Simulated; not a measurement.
# Lattice dynamics of TmCd (Pm-3m), part 2 of 2

Wanted: vibrations and spectra of TmCd (Pm-3m); the cell is already relaxed. After the zone centre comes a 2×2×2 q mesh on a 12×12×12 k mesh.

DFT PBEsol, scalar-relativistic, plane waves, PAW.

So far. Step 2 (Modes at Γ): Before it was imposed, the acoustic sum rule was missed by 1.2e-4 eV/Å². Small misses are needed for a sound result but don't prove that mesh and cutoff are converged. The lowest optical mode is real, 77.6 cm⁻¹.

In doubt: a part-filled 4f shell, where there is one, can sit in one of many states, so energies may not be the lowest and differences between runs may mislead; derivatives with an open 4f shell can jump between states, which bears on forces and vibrations.

### Step 3. The dispersion

Stability and thermal properties need the whole zone. Linear response on a 2×2×2 q mesh gives force constants as far as a supercell of that size would.

File input.yaml:

```yaml
crystal:
  lattice:
    - [3.7002133417, 3.7002133417, 0.0]
    - [3.7002133417, 0.0, 3.7002133417]
    - [3.7002133417, 0.0, -3.7002133417]
  atoms:
    - { symbol: Tm, position: [0.5, 0.25, 0.75], spin: 1.44 }
    - { symbol: Tm, position: [0.5, 0.75, 0.25], spin: -1.44 }
    - { symbol: Cd, position: [0.0, 0.0, 0.0] }
    - { symbol: Cd, position: [0.0, 0.5, 0.5] }
kpoints:
  mp_grid: { grid: [12, 12, 12] }
hamiltonian:
  xc: pbesol
scf:
  occupations: { method: gaussian, width: 0.15 }
output:
  eigenvalues: true
  populations: true
magnetization:
  spin_polarized: true
phonons:
  method: dfpt
  qmesh: [2, 2, 2]
  temperatures: { t_max: 1000, t_step: 50 }
  qpath:
    path:
      - [[0.0, 0.0, 0.0], [0.5, 0.0, 0.0], [1.0, 0.5, 0.5], [0.0, 0.0, 0.0], [1.0, 1.0, 0.0], [0.5, 0.0, 0.0]]
      - [[1.0, 1.0, 0.0], [1.0, 0.5, 0.5]]
    npoints: 10
```

Started as:

```console
dft run input.yaml --threads 8 --pin off --max-ram 14336MiB --backend cpu --events-out ev --progress --plain --runs-dir out
```

Numbers of over 12 decimals in the logs are rounded to 6 here.

Log:

```text
[...]
Warning: phonons: the dynamical matrix that this run interpolates holds no multipole term above the dipole-dipole one, and a site of this crystal is no centre of inversion, so its interpolated transverse optical and acoustic branches and sound speeds can stay off near Gamma, and the density of states and the thermodynamics with them. What a run solves at a wave vector of phonons.qpoints, Gamma apart, where the deck admits one, is free of this, and under fd what a larger phonons.supercell samples
[...]
Crystal: 4 atoms, lattice volume = 101.324 Å³
Basis set: ecut = 420 eV, 1989 PW (Γ), exchange–correlation on 72×72×72 points (8 copies of the dense FFT grid, shifted against one another)
Bands: 54, of which v1, the nominal top of the filled ones, is band 43 counted from 1 (42 counted from 0)
Symmetry: 48 space group operations
[...]
k-points: 72 of 1728
[...]
Starting moments: Σ|m| = 2.88 μB on 2 of 4 sites
[...]
SCF 1 converged in 12 iterations: F = -41960.685508 eV  dr2 = 2.20e-8
[...]
Symmetry: 24 space group operations
k-points: 98 of 1728
[...]
SCF 2 converged in 6 iterations: F = -41960.689050 eV  dr2 = 3.94e-11
SCF 3 converged in 2 iterations: F = -41960.689050 eV  dr2 = 1.42e-9
[...]
SCF iter  11: F=-41960.689050 eV  HF=-41960.689050 eV  |F-HF|=1.46e-11  |Δ(HF+E_count)|=  1.46e-11  Δρ=8.92e-8 (↑1.46e-8 ↓8.92e-8)  dr2=6.36e-12  dr2_m=1.87e-12  M=-0.000 μB ∫|m|=2.640 μB  ethr=1.00e-12  ⟨swp⟩=4.9  Hψ=50610  notcnv=0
SCF 4 converged in 11 iterations: F = -41960.689050 eV  dr2 = 6.36e-12
[...]
SCF iter   7: F=-41960.689050 eV  HF=-41960.689050 eV  |F-HF|=7.28e-12  |Δ(HF+E_count)|=  7.28e-12  Δρ=1.14e-7 (↑1.61e-8 ↓1.14e-7)  dr2=9.98e-12  dr2_m=2.66e-12  M=0.000 μB ∫|m|=2.640 μB  ethr=1.00e-12  ⟨swp⟩=3.4  Hψ=33514  notcnv=0
SCF 5 converged in 7 iterations: F = -41960.689050 eV  dr2 = 9.98e-12
phonons: the bands overlap, so this run is a metal and interpolates without the dipole-dipole term. If the crystal is really an insulator or semiconductor, its LO-TO splitting is missing
NSCF: frozen V_eff on 98 k-points
[...]
DFPT response loops at q = (0, 0, 0) (fractional): preconditioner auto → Kerker (q_TF=auto, 2.655 Å⁻¹) (partly filled bands, converged f_vac=0.000); β = 1.00, the filter's whole step (`scf.mixing.beta` (0.30) is not read by the response loops under this deck's `scf.mixing.preconditioner`; to damp them name `kerker` or `kerker_dos`, under which they read `scf.mixing.beta`, and type it under 1.00, their step now; both keys bind the ground state too); Broyden in place of MSR1
[...]
phonons.qmesh, q = [0.0000, 0.0000, -0.5000]: its response loops start from zero, take more passes and end by a threshold: the memory limit or budget leaves too little room for the subspace of the ground state's own states beside the solves, or none could be made (phonons.method)
[...]
SCF converged after 11 iterations
Magnetization: -0.0000 μB (43.0000 up, 43.0000 down)
Absolute magnetization: 2.6373 μB (∫|ρ↑−ρ↓|, with the PAW one-centre terms)
[...]
Per-site moments (μB) at R_I (Å): [(1.306015, 1.321847), (-1.306016, 1.321847), (1.1654367989178303e-9, 1.321847), (1.1654370250502073e-9, 1.321847)]
Free energy (F): -41960.689050 eV
[...]
Internal energy: -41960.466823 eV  (E = F + TS)
E sigma→0 (E₀):  -41960.577936 eV
Entropy (-TS):   -0.222227 eV (-55.557 meV/atom)
Fermi energy:    13.473082 eV
[...]
--- Band table (eV; the first three rows and the last of 196) ---
  k-point 0 ↑: bands = [... 39 lower, 13.1036, 13.1036, 13.4420, 13.4420, 13.4420, 14.1223, 14.4877, 14.4877, ... 7 higher]
  k-point 1 ↑: bands = [... 39 lower, 13.1045, 13.1045, 13.4418, 13.4444, 13.4444, 14.4294, 14.4647, 14.4647, ... 7 higher]
  k-point 2 ↑: bands = [... 39 lower, 13.1073, 13.1073, 13.4412, 13.4521, 13.4521, 14.4047, 14.4047, 15.1190, ... 7 higher]
  k-point 97 ↓: bands = [... 39 lower, 13.1284, 13.1330, 13.4065, 13.4124, 13.4501, 14.4788, 14.4804, 15.1484, ... 7 higher]
--- Phonons (Γ-DFPT): 3 representative perturbations + reference (Σ response iterations 9) ---
  ASR residual: 1.368e-4 → 0.000e0 eV/Å²; symmetrization residual: 9.681e-6 eV/Å²
  ASR residual per site (eV/Å²): 1.37e-4 3.90e-5 1.28e-5 1.28e-5
[...]
--- Phonons (arbitrary-q DFPT): 3 irreducible q on the 2×2×2 mesh ---
  q = [0.0000, 0.0000, 0.0000] (star 1, of the zone-centre solve; hermiticity 4.54e-6, symmetrization 9.86e-12): -0.00 -0.00 0.00 77.64 77.64 77.64 93.71 93.71 93.71 111.16 111.16 111.16
  q = [0.0000, 0.0000, -0.5000] (star 4, 3 solved perturbations on 868 of 1728 k-point pairs; hermiticity 2.04e-5, symmetrization 8.79e-12): 55.90 55.90 55.90 55.90 66.88 66.89 98.26 98.26 106.99 106.99 106.99 106.99
[...]
sum rule: each row above includes the acoustic sum rule's correction from the zone centre's row sums; it moved no ω² by more than (0.47 cm⁻¹)²
  mesh force constants: q→R imaginary residual 2.20e-17; ASR residual 1.368e-4 → 0.000e0 eV/Å²; symmetrization residual 2.220e-15 eV/Å²
  interpolated dispersion: 62 rows × 12 modes
  density of states and harmonic sums: on the 18×16×16 q-mesh, interpolated from the force constants of a 2×2×2 supercell (no non-analytic term)
  largest difference from the sums on the solved wave vectors: F 9.93e-2 eV, S 1.32e-4 and C_V 3.23e-5 eV/K
  zero-point energy: 0.059585 eV/cell   skipped modes (ω ≤ 0): 3   left out of the sums: 5.43e-5 of the cell's modes: C_V's classical limit lies that fraction below 3 k_B per atom; for a crystal, a wire or a layer, F and S can be off by more, and a phonons.interpolated_qmesh denser along its periods is the remedy for the sampling
--- Löwdin populations: 4 sites ---
  site symbol       q [e]    m [muB]
     0     Tm     23.8763     1.2936
     1     Tm     23.8763    -1.2936
     2     Cd     18.8269     0.0000
     3     Cd     18.8269     0.0000
  spilling = 0.006903 (of n_electrons = 86.000000)
```

Elapsed: 37 min, on 8 threads of Intel Xeon Platinum 8488C (Sapphire Rapids), shared host; peak memory 13 GiB.

Numbers from this step:

| Item | Value |
| --- | --- |
| site moments | 1.306, -1.306, 1.17e-9, 1.17e-9 μB |
| sum-rule residual before enforcement | 1.37e-4 eV/Å² |
| lowest frequency on the path | 0 cm⁻¹ |
| highest frequency on the path or at a solved wavevector | 113.8 cm⁻¹ |
| mean frequency | 80.1 cm⁻¹ |
| Debye temperature (second moment) | 155 K |
| logarithmic mean frequency | 75.8 cm⁻¹ |
| lowest mode on the q mesh (acoustic modes at Γ apart) | 32.63 cm⁻¹ |
| zero-point energy per atom | 14.9 meV |
| heat capacity at 300 K | 24.61 J/(mol atoms K) |
| vibrational entropy at 300 K | 50.34 J/(mol atoms K) |

Frequencies (cm⁻¹) solved at each irreducible wavevector; negative means imaginary. Frequencies by wavevector, by row:

| q in reciprocal lattice units | star | mode 1 | mode 2 | mode 3 | mode 4 | mode 10 | mode 11 | mode 12 |
| --- | --- | --- | --- | --- | --- | --- | --- | --- |
| 0 0 0 | 1 | 0 | 0 | 0 | 77.6 | 111.2 | 111.2 | 111.2 |
| 0 0 -0.5 | 4 | 55.9 | 55.9 | 55.9 | 55.9 | 107 | 107 | 107 |
| 0 -0.5 -0.5 | 3 | 32.6 | 32.7 | 66.5 | 75.3 | 90.7 | 110.4 | 110.5 |

Interpolated from a 2×2×2 q mesh. Phonon branches along the path, in cm⁻¹:

```
    point  branch 1  branch 2  branch 3  branch 4  branch 9  branch 10  branch 11  branch 12
        Γ         0         0         0        78        94        111        111        111
  halfway        48        49        53        54       105        105        107        107
        X        33        33        66        75        90         91        110        110
  halfway        49        49        59        59       103        103        108        108
        M        33        33        66        75        90         91        110        110
  halfway        36        48        59        60       100        104        110        114
        Γ         0         0         0        78        94        111        111        111
  halfway        56        56        56        56       107        107        107        107
        R         0         0         0        78        94        111        111        111
  halfway        36        48        59        60       100        104        110        114
        X        33        33        66        75        90         91        110        110
jump to R         0         0         0        78        94        111        111        111
  halfway        48        49        53        54       105        105        107        107
        M        33        33        66        75        90         91        110        110
```

Tetrahedra on a 18×16×16 mesh, mean over bins of 1 cm-1. Interpolated from a 2×2×2 q mesh. The phonon density of states by wavenumber; read off at these points:

wavenumber (cm⁻¹), phonon density of states (1/cm⁻¹/cell) and a bar:
```
      0.5      0.000 
      3.5      0.000 
      6.5      0.000 
      9.5      0.001 
     12.5      0.002 
     15.5      0.003 
     18.5      0.004 
     22.5      0.006 
     25.5      0.009 #
     28.5      0.012 #
     31.5      0.016 #
     34.5      0.036 ##
     37.5      0.075 #####
     40.5      0.094 ######
     43.5      0.133 #########
     46.5      0.146 ##########
     47.5      0.188 #############
     49.5      0.133 #########
     52.5      0.099 #######
     55.5      0.127 ########
     59.5      0.157 ###########
     62.5      0.119 ########
     65.5      0.121 ########
     68.5      0.149 ##########
     71.5      0.176 ############
     72.5      0.180 ############
     74.5      0.159 ###########
     77.5      0.128 #########
     80.5      0.091 ######
     83.5      0.009 #
     86.5      0.084 ######
     89.5      0.199 #############
     90.5      0.305 ####################
     92.5      0.211 ##############
     96.5      0.129 #########
     99.5      0.145 ##########
    102.5      0.204 ##############
    104.5      0.286 ###################
    105.5      0.252 #################
    108.5      0.311 #####################
    109.5      0.447 ##############################
    111.5      0.318 #####################
    114.5      0.000
```

Phonopy on the run's constants, 15x13x13 mesh, Gaussian sigma 2.0 cm-1. Interpolated from a 2×2×2 q mesh. Partial phonon density of states against wavenumber; read off at these points; values in 1/cm⁻¹/cell:

```
wavenumber (cm⁻¹)       Cd       Tm
            -5.00   7.8e-6   7.8e-6
            -2.50   4.3e-5   6.7e-5
             0.00   9.0e-5   1.4e-4
             2.50   4.1e-5   6.7e-5
             5.00   1.7e-5   2.7e-5
             7.50   1.6e-4   2.3e-4
            10.00   5.0e-4   7.6e-4
            12.50   7.6e-4  0.00113
            15.00   9.9e-4  0.00148
            17.50  0.00135  0.00201
            20.00  0.00235  0.00348
            22.50  0.00287  0.00422
            25.00  0.00308  0.00448
            27.50  0.00417  0.00597
            30.00  0.00672  0.00922
            32.50   0.0123   0.0148
            35.00   0.0222   0.0232
            37.50   0.0344   0.0341
            40.00   0.0447   0.0445
            42.50   0.0542   0.0540
            45.00   0.0627    0.063
            47.50   0.0686   0.0693
            50.00   0.0644   0.0653
            52.50   0.0583   0.0591
            55.00   0.0575   0.0588
            57.50   0.0641   0.0674
            60.00   0.0630   0.0704
            62.50   0.0538   0.0678
            65.00   0.0446   0.0686
            67.50   0.0412   0.0885
            70.00   0.0433    0.115
            72.00   0.0431    0.121
            72.50   0.0423    0.119
            75.00   0.0377    0.106
            77.50   0.0359   0.0875
            80.00   0.0325   0.0642
            82.50   0.0253   0.0322
            85.00   0.0435   0.0174
            87.50    0.104   0.0273
            90.00    0.161   0.0428
            91.00    0.168   0.0479
            92.50    0.152   0.0529
            95.00    0.110   0.0555
            97.50   0.0908   0.0597
           100.00   0.0945   0.0748
           102.50    0.109    0.101
           105.00    0.124    0.127
           107.50    0.142    0.152
           109.10    0.155    0.166
           110.00    0.154    0.162
           112.50   0.0975   0.0960
           115.00   0.0265   0.0246
           117.50  0.00255  0.00230
           120.00   7.4e-5   6.6e-5
           122.50        0        0
```

Harmonic thermodynamic functions per atom, from the density of states. Interpolated from a 2×2×2 q mesh. Thermodynamic functions, by row:

```csv
T (K),F_vib (meV/atom),S (J/mol-atom/K),C_V (J/mol-atom/K)
0,14.9,0,0
50,13.04,10.58,16.24
100,3.79,24.21,22.19
200,-30.55,40.43,24.21
300,-77.92,50.34,24.61
400,-133.9,57.44,24.75
500,-196.4,62.97,24.82
600,-264.1,67.5,24.86
700,-336.1,71.33,24.88
800,-411.8,74.66,24.89
900,-490.7,77.59,24.91
1000,-572.5,80.21,24.91
```

Harmonic mean-square displacement, third of the trace. Interpolated from a 2×2×2 q mesh. Mean square displacements, by row:

```csv
T (K),Tm1 U_eq (Å²),Tm2 U_eq (Å²),Cd3 U_eq (Å²),Cd4 U_eq (Å²)
0,0.00144,0.00144,0.00207,0.00207
100,0.00367,0.00367,0.00505,0.00505
300,0.0104,0.0104,0.0142,0.0142
600,0.02068,0.02068,0.02823,0.02823
```

Symmetry leaves 3 wavevectors to solve. The lowest mode among them, the acoustic zeros apart, lies at q = (0, -0.5, -0.5) and is real, 32.6 cm⁻¹.

### Step 4. Summary of results

```
space group (within 0.01 Å)                             : Pm-3m
volume per atom                                         : 25.3 Å³
electronic character                                    : no gap on this mesh
highest optical mode at the zone centre (no LO-TO term) : 111 cm⁻¹
lowest optical zone-centre mode                         : 77.6 cm⁻¹
lowest mode on the q mesh (acoustic modes at Γ apart)   : 32.6 cm⁻¹
highest frequency on the path or at a solved wavevector : 114 cm⁻¹
zero-point energy per atom                              : 14.9 meV
heat capacity at 300 K                                  : 24.6 J/(mol atoms K)
vibrational entropy at 300 K                            : 50.3 J/(mol atoms K)
Debye temperature (second moment)                       : 155 K
imaginary modes on the 2×2×2 q mesh                     : none
net magnetic moment of the cell as run                  : 3.8e-7 μB
```

In words: The structure is a minimum as far as tested: no mode is imaginary at the 3 irreducible wavevectors of the 2×2×2 mesh, and the softest away from the acoustic zeros lies at 33 cm⁻¹. The optical modes at Γ span 78 to 111 cm⁻¹. A run ended with fewer symmetry operations than the lattice has, so its levels carry no labels here and degenerate ones can be split. The magnetic order is imposed (antiferromagnetic, q = (0.5, 0.5, 0.5), in the reciprocal basis of the primitive cell) and the runs use its cell of 4 atoms, a multiple of the chemical cell, so that Γ here also holds zone-boundary modes of the chemical cell; it can lower the symmetry of the database entry. The magnetic state is the one that the run reached from its starting moments; a lower one was not ruled out. With no gap, or one that is small against the smearing, the frequencies hang on the k mesh and the smearing, most of all near Kohn anomalies. The 4f shell is treated without a U, so valence and screening may be off. Spin-orbit coupling is left out, which can matter for the heavy elements here. These are harmonic frequencies at zero temperature: anharmonic shifts, linewidths and thermal expansion are left out.

[Logs are printed without paths, hosts, clocks, repeated set-up lines and the standing remarks that a program may print on its own settings, such as how far it seeks lower states.]

[Hosts, paths, dates, database ids (printed as entryN), source tags and the programs' standing remarks are cut or masked in the printed files.]
